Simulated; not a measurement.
# Angle-resolved view of the (001) face of hcp Mg (7-atom slab)

How far below the vacuum do the levels of the (001) face of hcp Mg (7-atom slab) lie, and where along the normal do they sit?

From the literature, measured:
- Work function, clean Mg(0001) work function: 3.84 eV (clean Mg surface, quoted literature value; literature value quoted for comparison; surface orientation of the measured sample not stated explicitly). Quoted in “O adsorption and incipient oxidation of the Mg(0001) surface”, 2003, arxiv:cond-mat/0307038.
- Relaxation, expansion of first interlayer distance relative to bulk spacing: 1.7 % (clean Mg(0001), quoted literature value; literature value quoted for comparison; temperature not stated). Quoted in “O adsorption and incipient oxidation of the Mg(0001) surface”, 2003, arxiv:cond-mat/0307038.

Program: an electronic-structure code. Level of theory: DFT, PBEsol, plane-wave PAW, scalar-relativistic; PAW set soft_1. Results are calculated unless marked as measured.

### 1. The starting structure

The cell holds 7 atoms: 7 Mg. Cell: a = 3.209 Å, b = 3.209 Å, c = 29.634 Å, α = 90.0°, β = 90.0°, γ = 60.0°. It derives from Mg. How the cell was made: stoichiometric; both faces alike; layers: 7. Regions: L1, 1 atom (1 Mg); L2, 1 atom (1 Mg); L3, 1 atom (1 Mg); mid, 1 atom (1 Mg); rest, 3 atoms (3 Mg). Vacuum lies along c.

Coordinates:

```cif
data_structure
_symmetry_space_group_name_H-M 'P 1'
_symmetry_Int_Tables_number 1
_cell_length_a 3.2090
_cell_length_b 3.2090
_cell_length_c 29.6342
_cell_angle_alpha 90.000
_cell_angle_beta 90.000
_cell_angle_gamma 60.000
_cell_volume 264.28
loop_
_atom_site_label
_atom_site_type_symbol
_atom_site_fract_x
_atom_site_fract_y
_atom_site_fract_z
_atom_site_occupancy
Mg1 Mg 0.00000 0.00000 0.76379 1
Mg2 Mg 0.66667 0.66667 0.67586 1
Mg3 Mg 0.00000 0.00000 0.58793 1
Mg4 Mg 0.66667 0.66667 0.50000 1
Mg5 Mg 0.00000 0.00000 0.41207 1
Mg6 Mg 0.66667 0.66667 0.32414 1
Mg7 Mg 0.00000 0.00000 0.23621 1
```

### 2. Relaxation

Levels and vacuum steps follow bond lengths, so the atoms are relaxed first. 3 atoms are held to stand for the bulk.

input.yaml

```yaml
crystal:
  lattice:
    - [3.209, 0.0, 0.0]
    - [1.6045, 2.7790755207, 0.0]
    - [0.0, 0.0, 29.634248]
  atoms:
    - { symbol: Mg, position: [0.0, 0.0, 0.763786819] }
    - { symbol: Mg, position: [0.666666667, 0.666666667, 0.675857879] }
    - { symbol: Mg, position: [0.0, 0.0, 0.58792894] }
    - { symbol: Mg, position: [0.666666667, 0.666666667, 0.5] }
    - { symbol: Mg, position: [0.0, 0.0, 0.41207106] }
    - { symbol: Mg, position: [0.666666667, 0.666666667, 0.324142121] }
    - { symbol: Mg, position: [0.0, 0.0, 0.236213181] }
kpoints:
  mp_grid: { grid: [12, 12, 1] }
scf:
  occupations: { method: fermi_dirac, width: 0.05 }
  n_extra_bands: 8
hamiltonian:
  xc: pbesol
  pseudopotentials: { kind: paw, paw: { folder: soft_1 }, xc_functional: pbe }
output:
  forces: true
  write_potential: true
  volumetric_format: []
relax:
  f_tol: 0.03
  max_steps: 45
  constraints: [{ sites: [2, 3, 4] }]
```

The run is started by

```bash
> dft run input.yaml --threads 4 --pin off --max-ram 11264MiB --backend cpu --events-out ev --progress --plain --runs-dir out
```

Numbers of over 12 decimals in the logs are rounded to 6 here.

Output:

```text
scf.n_extra_bands = 8 over 35 filled bands (N_el = 70.0): the run solves 43 bands
Engine: dft, aarch64-unknown-linux-gnu
Pseudopotentials: kind: paw
Pseudopotential: Mg, paw, valence charge 10, recommended cutoff 420 eV (normal), soft_1/Mg.paw
Functional definition: PBEsol
  exchange = pbesol_x
  correlation = pbesol_c
Crystal: 7 atoms, lattice volume = 264.280 Å³
Basis set: ecut = 420 eV, 5259 PW (Γ), exchange–correlation on 48×48×400 points (8 copies of the dense FFT grid, shifted against one another)
Bands: 43, of which v1, the nominal top of the filled ones, is band 35 counted from 1 (34 counted from 0)
Symmetry: 12 space group operations
Space group: P-6m2 (ITA 187), of the structure as read, at distance tolerance 6.4e-5 Å
k-points: 19 of 144 (time reversal used)
Non-local potential: Mg, projectors of the file, l = 0: 3, l = 1: 2, l = 2: 1
PAW form: soft (Blöchl's): semilocal exchange-correlation on the pseudo side does not see the compensation charge
PAW frozen core: Mg, regenerated for the run's functional, and the local potential with it (the file was generated under x = pbe(κ = 0.804, μ = 0.219515), c = pbe(β = 0.066725))
PAW one-centre angular grid: Mg, 110 points (default); XC on 64 Gauss nodes
Initial density: superposition of atomic densities (neutral atoms: chi_scale 0, normalization atom)
Initial wavefunctions: pseudopotential atomic-orbital guess
Functional: x = pbesol(κ = 0.804, μ = 0.123457), c = pbesol(β = 0.046)
SCF iter   1: F=—  HF=-13383.932205 eV  |F-HF|=—  |Δ(HF+E_count)|=         —  Δρ=1.20e-2  dr2=3.50e0  ethr=3.10e-3  ⟨swp⟩=13.4  Hψ=4635  notcnv=0  defer=5
preconditioner: auto → LDOS  [metal: Δε(μ)=0.083 eV  Ē_g=5.119 eV  σ=0.050 eV  W_gap=0.38  n_scr=20 (ndim 8)  ℏωp=8.5 eV  f_vac=0.342  D(μ)=3.32/eV (n_scr^D=14)  β→1.0]
SCF iter   2: F=—  HF=-13383.653589 eV  |F-HF|=—  |Δ(HF+E_count)|=   2.79e-1  Δρ=3.93e-3  dr2=1.24e-1  ethr=3.10e-3  ⟨swp⟩=2.6  Hψ=1114  notcnv=0  defer=27
SCF iter   3: F=—  HF=-13383.654963 eV  |F-HF|=—  |Δ(HF+E_count)|=   1.37e-3  Δρ=9.62e-4  dr2=4.97e-3  ethr=1.77e-4  ⟨swp⟩=2.8  Hψ=1165  notcnv=0  defer=27
SCF iter   4: F=—  HF=-13383.654427 eV  |F-HF|=—  |Δ(HF+E_count)|=   5.36e-4  Δρ=3.02e-4  dr2=3.25e-4  ethr=7.10e-6  ⟨swp⟩=2.3  Hψ=1373  notcnv=0  defer=27
SCF iter   5: F=—  HF=-13383.654372 eV  |F-HF|=—  |Δ(HF+E_count)|=   5.48e-5  Δρ=5.42e-5  dr2=3.22e-5  ethr=4.64e-7  ⟨swp⟩=2.0  Hψ=1482  notcnv=0  defer=27
SCF iter   6: F=-13383.654372 eV  HF=-13383.654373 eV  |F-HF|=2.04e-7  |Δ(HF+E_count)|=   4.64e-7  Δρ=8.92e-6  dr2=5.34e-7  ethr=3.21e-8  ⟨swp⟩=11.3  Hψ=6618  notcnv=0
SCF 1 converged in 6 iterations: F = -13383.654372 eV  dr2 = 5.34e-7
  greatest PAW one-centre occupation: 1.000 electrons in one spin orbital (limit 2), on the Mg atom at site 5 (counted from 0), in its partial waves of l = 0
relax step   1: F+E_penalty+E_count = -13383.65437231 eV  Δ(F+E_penalty+E_count) = +0.000e0 eV  max|allowed force component| = 5.762e-2 eV/Å  Δτ_max = 0.0000 Å  (6 SCF iters, dr2 threshold 2.25e-5 eV, accepted)
Initial density: handed on by an earlier stage of this run
Initial wavefunctions: those handed on with the density
iter 1 solved again at ethr=4.11e-5 eV; its pass at ethr=3.10e-3 eV (dr2=2.87e-2 eV) is discarded
SCF iter   1: F=—  HF=-13383.664409 eV  |F-HF|=—  |Δ(HF+E_count)|=         —  Δρ=1.19e-3  dr2=2.62e-2  ethr=4.11e-5  ⟨swp⟩=2.0  Hψ=3156  notcnv=0  defer=24
preconditioner: auto → LDOS  [metal: Δε(μ)=0.052 eV  Ē_g=5.017 eV  σ=0.050 eV  W_gap=0.24  n_scr=20 (ndim 8)  ℏωp=8.5 eV  f_vac=0.348  D(μ)=3.79/eV (n_scr^D=14)  β→1.0]
SCF iter   2: F=—  HF=-13383.663013 eV  |F-HF|=—  |Δ(HF+E_count)|=   1.40e-3  Δρ=2.95e-4  dr2=8.78e-4  ethr=3.75e-5  ⟨swp⟩=1.9  Hψ=888  notcnv=0  defer=24
SCF iter   3: F=—  HF=-13383.662982 eV  |F-HF|=—  |Δ(HF+E_count)|=   3.07e-5  Δρ=7.90e-5  dr2=1.10e-4  ethr=1.25e-6  ⟨swp⟩=2.0  Hψ=919  notcnv=0  defer=24
SCF iter   4: F=—  HF=-13383.662978 eV  |F-HF|=—  |Δ(HF+E_count)|=   3.75e-6  Δρ=1.43e-5  dr2=1.08e-6  ethr=1.57e-7  ⟨swp⟩=2.0  Hψ=870  notcnv=0  defer=24
SCF iter   5: F=—  HF=-13383.662889 eV  |F-HF|=—  |Δ(HF+E_count)|=   8.90e-5  Δρ=4.96e-6  dr2=5.66e-8  ethr=1.43e-10  ⟨swp⟩=10.9  Hψ=5659  notcnv=0
SCF iter   6: F=-13383.662889 eV  HF=-13383.662889 eV  |F-HF|=3.73e-9  |Δ(HF+E_count)|=   1.15e-8  Δρ=1.30e-6  dr2=4.77e-9  ethr=8.09e-11  ⟨swp⟩=7.1  Hψ=4881  notcnv=0
SCF 2 converged in 6 iterations: F = -13383.662889 eV  dr2 = 4.77e-9
relax step   2: F+E_penalty+E_count = -13383.66288944 eV  Δ(F+E_penalty+E_count) = -8.517e-3 eV  max|allowed force component| = 1.488e-2 eV/Å  Δτ_max = 0.0859 Å  (6 SCF iters, accepted)
NSCF: frozen V_eff on 19 k-points
the band table was solved once a step of the walk had ended and its energy, with any forces and stress, was formed, with the checks that follow a solve (4262 applications of the Hamiltonian). They found nothing against the state; the energy, forces and stress were not computed again (output.eigenvalues in the input reference)
WARN: The output density's exchange-correlation potential varies sharply where the density is thin. Do not read a vacuum level from v_tot or v_xc, or from such a field of the output density. On a cell that repeats whose density bears no net charge and no dipole along the vacuum's axis use v_es (v_loc + v_h of the components); under efield.dipole_correction with no amplitude use v_es + v_field, which holds any externa [...]
SCF converged after 6 iterations
Free energy (F): -13383.662889 eV
Harris-Foulkes:  -13383.662889 eV  (|F-HF|=3.73e-9)
Internal energy: -13383.631785 eV  (E = F + TS)
E sigma→0 (E₀):  -13383.647337 eV
Entropy (-TS):   -0.031105 eV (-4.444 meV/atom)
Fermi energy:    1.955717 eV
--- Per-component energies (eV) ---
  E_band       = -2748.915622
  E_kinetic    = 482.540607
  E_local      = -50500.029409  (includes V_loc(G=0)·N_el)
  E_nonlocal   = 1372.419970
  E_hartree    = 23214.068612
  E_xc         = -178.171793
  E_vxc        = -230.856570  (∫ρ·V_xc dr)
  E_paw        = -2031.284529  (= ΣΔE_a)
  E_vpaw       = -301.125108  (= ΣTr[D̂ρ^β])
  E_aug_tail   = -0.001025  (compensation charges beyond the density's cutoff)
  E_ewald      = 14256.413746
  E_core_change = 0.412036  (= ΣΔE_core)
  E_smearing   = -0.031105  (= −TS)
  E_closure    = 0.000000  (closes the sum)
  Σ components = -13383.662889   (vs F -13383.662889, Δ=0.00e0)
--- Forces (eV/Å), atoms counted from 1 ---
  atom   1  Mg    -0.00000000     0.00000000    -0.01488248
  atom   2  Mg    -0.00000000    -0.00000000     0.00783589
  atom   3  Mg    -0.00000000     0.00000000    -0.09183192
  atom   4  Mg     0.00000000    -0.00000000     0.00000000
  atom   5  Mg    -0.00000000     0.00000000     0.09183192
  atom   6  Mg    -0.00000000    -0.00000000    -0.00783589
  atom   7  Mg    -0.00000000     0.00000000     0.01488248
  max |Σ_I F_I| component: 2.78e-17 eV/Å
--- Band table (eV; the first three rows and the last of 19) ---
  k-point 0: bands = [... 31 lower, -3.3551, -2.5144, -1.4479, -0.2427, 0.7729, 2.3063, 3.6678, 4.7572, ... 4 higher]
  k-point 1: bands = [... 31 lower, -3.2212, -2.3815, -1.3162, -0.1114, 0.8982, 2.4329, 3.7933, 4.8849, ... 4 higher]
  k-point 2: bands = [... 31 lower, -2.8208, -1.9842, -0.9225, 0.2804, 1.2743, 2.8089, 4.1630, 5.2618, ... 4 higher]
  k-point 18: bands = [... 31 lower, 1.6594, 1.6916, 1.7206, 1.9937, 2.1619, 2.2497, 2.4127, 2.7733, ... 4 higher]
--- Relaxed structure (2 steps of the walk, 2 accepted, 0 SCFs on fresh bases) ---
  F+E_penalty+E_count = -13383.66288944 eV   max|allowed force component| = 1.488e-2 eV/Å
  atoms:
    - { symbol: Mg, position: [0, 0, 0.760887] }
    - { symbol: Mg, position: [0.666667, 0.666667, 0.673639] }
    - { symbol: Mg, position: [0.0, 0.0, 0.58792894] }
    - { symbol: Mg, position: [0.666667, 0.666667, 0.5] }
    - { symbol: Mg, position: [0.0, 0.0, 0.41207106] }
    - { symbol: Mg, position: [0.666667, 0.666667, 0.326361] }
    - { symbol: Mg, position: [0, 0, 0.239113] }
```

Run time: 7.3 s. Hardware: 4 threads of Arm Neoverse V2, shared host; peak memory 0.6 GiB; 28 s of CPU time.

The steps of the relaxation:

```
step  energy less that of the first step (eV)  largest force component (eV/Å)
   1                                   0.0000                          0.0576
   2                                  -0.0085                          0.0149
```

The run keeps the 12 symmetry operations that it works with, so distortions that break them were not tested.

The atoms that moved most (Å):

```
atom     dx     dy      dz  length
 Mg1  0.000  0.000  -0.086   0.086
 Mg7  0.000  0.000   0.086   0.086
 Mg2  0.000  0.000  -0.066   0.066
 Mg6  0.000  0.000   0.066   0.066
```

This step gave:

- free energy: -13383.6629 eV
- energy at zero smearing: -13383.6473 eV
- smearing term TS: 0.03110 eV
- Fermi energy: 1.956 eV
- symmetry operations: 12
- work function, upper face: 3.744 eV
- work function, lower face: 3.744 eV

The relaxation ends 1.2 meV an atom lower, with a largest force component of 0.015 eV/Å on the free atoms.

### 3. Bands by layer

This is the main run. States are solved along the surface zone's path and weighed by where they lie along the normal, since photoemission sees the top layers.

input.yaml

```yaml
crystal:
  lattice:
    - [3.209, 0.0, 0.0]
    - [1.6045, 2.7790755207, 0.0]
    - [0.0, 0.0, 29.634248]
  atoms:
    - { symbol: Mg, position: [0.0, 0.0, 0.7608872978] }
    - { symbol: Mg, position: [0.6666666667, 0.6666666667, 0.6736393362] }
    - { symbol: Mg, position: [0.0, 0.0, 0.58792894] }
    - { symbol: Mg, position: [0.6666666667, 0.6666666667, 0.5] }
    - { symbol: Mg, position: [0.0, 0.0, 0.41207106] }
    - { symbol: Mg, position: [0.6666666667, 0.6666666667, 0.3263606638] }
    - { symbol: Mg, position: [0.0, 0.0, 0.2391127022] }
kpoints:
  mp_grid: { grid: [12, 12, 1] }
scf:
  occupations: { method: fermi_dirac, width: 0.05 }
  n_extra_bands: 10
hamiltonian:
  xc: pbesol
  pseudopotentials: { kind: paw, paw: { folder: soft_1 }, xc_functional: pbe }
output:
  forces: true
  write_potential: true
  volumetric_format: []
  dos:
    projected: true
    de: 0.05
    e_range: [-30, 12]
    method: { smearing: { sigma: 0.15, scheme: gaussian } }
  eigenstates:
    kpoints:
      - [-0.33333333, 0.33333333, 0.0]
      - [-0.36666667, 0.31666667, 0.0]
      - [-0.4, 0.3, 0.0]
      - [-0.43333333, 0.28333333, 0.0]
      - [-0.46666667, 0.26666667, 0.0]
      - [0.5, 0.25, 0.0]
      # [... 40 more points ...]
      - [-0.36666667, 0.26666667, 0.0]
      - [-0.35, 0.3, 0.0]
    e_range: [-8.0, 4.0]
    unfold:
      supercell_matrix: [[1, 0, 0], [0, 1, 0], [0, 0, 1]]
      layers:
        axis: 3
        edges: [0.104134, 0.282737, 0.456375, 0.543625, 0.717262, 0.895866]
```

Output:

```text
[...]
Crystal: 7 atoms, lattice volume = 264.280 Å³
Basis set: ecut = 420 eV, 5259 PW (Γ), exchange–correlation on 48×48×400 points (8 copies of the dense FFT grid, shifted against one another)
Bands: 45, of which v1, the nominal top of the filled ones, is band 35 counted from 1 (34 counted from 0)
Symmetry: 12 space group operations
[...]
k-points: 19 of 144 (time reversal used)
[...]
SCF iter   1: F=—  HF=-13383.951560 eV  |F-HF|=—  |Δ(HF+E_count)|=         —  Δρ=1.20e-2  dr2=3.42e0  ethr=3.10e-3  ⟨swp⟩=12.5  Hψ=4789  notcnv=0  defer=11
[...]
SCF iter   7: F=-13383.662889 eV  HF=-13383.662889 eV  |F-HF|=6.66e-9  |Δ(HF+E_count)|=   8.31e-8  Δρ=1.36e-6  dr2=1.30e-8  ethr=1.43e-10  ⟨swp⟩=20.5  Hψ=5888  notcnv=0
SCF 1 converged in 7 iterations: F = -13383.662889 eV  dr2 = 1.30e-8
[...]
NSCF: frozen V_eff on 48 k-points
[...]
SCF converged after 7 iterations
Free energy (F): -13383.662889 eV
[...]
Internal energy: -13383.631785 eV  (E = F + TS)
E sigma→0 (E₀):  -13383.647337 eV
Entropy (-TS):   -0.031105 eV (-4.444 meV/atom)
Fermi energy:    1.955689 eV
[...]
--- Forces (eV/Å), atoms counted from 1 ---
  atom   1  Mg    -0.00000000     0.00000000    -0.01487277
  atom   2  Mg    -0.00000000    -0.00000000     0.00781941
  atom   3  Mg    -0.00000000     0.00000000    -0.09182085
  atom   4  Mg     0.00000000     0.00000000     0.00000000
  atom   5  Mg    -0.00000000     0.00000000     0.09182085
  atom   6  Mg    -0.00000000    -0.00000000    -0.00781941
  atom   7  Mg    -0.00000000     0.00000000     0.01487277
  max |Σ_I F_I| component: 2.08e-17 eV/Å
--- Band table (eV; the first three rows and the last of 19) ---
  k-point 0: bands = [... 31 lower, -3.3551, -2.5144, -1.4479, -0.2428, 0.7729, 2.3062, 3.6678, 4.7572, ... 6 higher]
  k-point 1: bands = [... 31 lower, -3.2212, -2.3815, -1.3162, -0.1114, 0.8982, 2.4329, 3.7933, 4.8850, ... 6 higher]
  k-point 2: bands = [... 31 lower, -2.8208, -1.9842, -0.9225, 0.2804, 1.2743, 2.8089, 4.1630, 5.2618, ... 6 higher]
  k-point 18: bands = [... 31 lower, 1.6594, 1.6916, 1.7206, 1.9937, 2.1618, 2.2497, 2.4127, 2.7732, ... 6 higher]
```

Elapsed: 15 s, on 4 threads; peak memory 0.79 GiB; 61 s of CPU time.

Numbers from this step:

```
zero of energy                                 : Fermi level
share of occupied states in no projected shell : 0.2658 of the occupied states in the window
DOS at the Fermi level                         : 3.640 states/eV/cell
work function, upper face                      : 3.745 eV
work function, lower face                      : 3.745 eV
```

A(k,E), total over k along the path and E. Zero: Fermi level.

Ten even steps from '0' (0.0 eV⁻¹) to '9' (8.0 eV⁻¹), each cell a mean:
```
234351020002120002232122343343
533752001100000110022121101144
436610100012221000133321024414
144210011000000001004423420341
334211001210001210011231013453
883110100001221000101334432237
941101010000000002011222221358
421010101200000120100132223466
122101011012221001011134455730
021111101100000110010135676100
002111010022222000111124310000
002211101000000021011220000000
000221110111112100211210000000
000121111000110011122200000000
000012110210001211123000000000
000003212001211021221000000000
000000321121112212310000000000
000000032210101223100000000000
000000003222222231000000000000
000000000133333200000000000000
000000000000100000000000000000
000000000000000000000000000000
```
Columns: k along the path (Å⁻¹) from 0 to 3.09; rows upwards: E (eV) from -7.7 to 2.86.

A(k,E), top over k along the path and E. Zero: Fermi level.

Ten even steps from '_' (0.00 eV⁻¹) to '@' (1.31 eV⁻¹), each cell a mean:
```
::==++==--__..--..____--::--..____--::::::..::--==++--::----
==--==%%--::____::::..________::::____..::..--::..____..====
==--**==..__::______::--------..____::::--==--..__::==--..==
::++::__..____::..______________..::____====::--==::__::++..
==--::....::____..::..______..::..____....::--..__::====++++
@@**::....__::______..::--::..______..__..::::====--::::--%%
==--....__..__::..________________::..::....::--::::::==++==
..::::__..__::__..::..________::::__....__..--------++++--..
__..::::__..__::..__..::::::::____::........::++++++----..__
____..::......__::::__________::::____......::------::______
____........__..____::::::::::______....::::::..____________
______..::....__..______________::..__....::..______________
______..::::....__..::......::::____::....::________________
________..::::....______....____..::..::::__________________
__________::::::..::::______::::......::..__________________
__________..::..::..__::::::..__--::::..____________________
____________..::..::::::::::--::..::..______________________
______________..::::..........::....________________________
________________......::::::......__________________________
____________________..........______________________________
____________________________________________________________
____________________________________________________________
```
Columns: k along the path (Å⁻¹) from 0 to 3.09; rows upwards: E (eV) from -7.7 to 2.86.

(Continued in part 2 of 2.)

[Logs are printed without paths, hosts, clocks, repeated set-up lines and the standing remarks that a program may print on its own settings, such as how far it seeks lower states.]

[Hosts, paths, dates, database ids (printed as entryN), source tags and the programs' standing remarks are cut or masked in the printed files.]

[Maps of the electrostatic potential energy from the program leave out the sawtooth potential of an applied field or a dipole correction, so their vacuum need not be flat; work functions include it.]
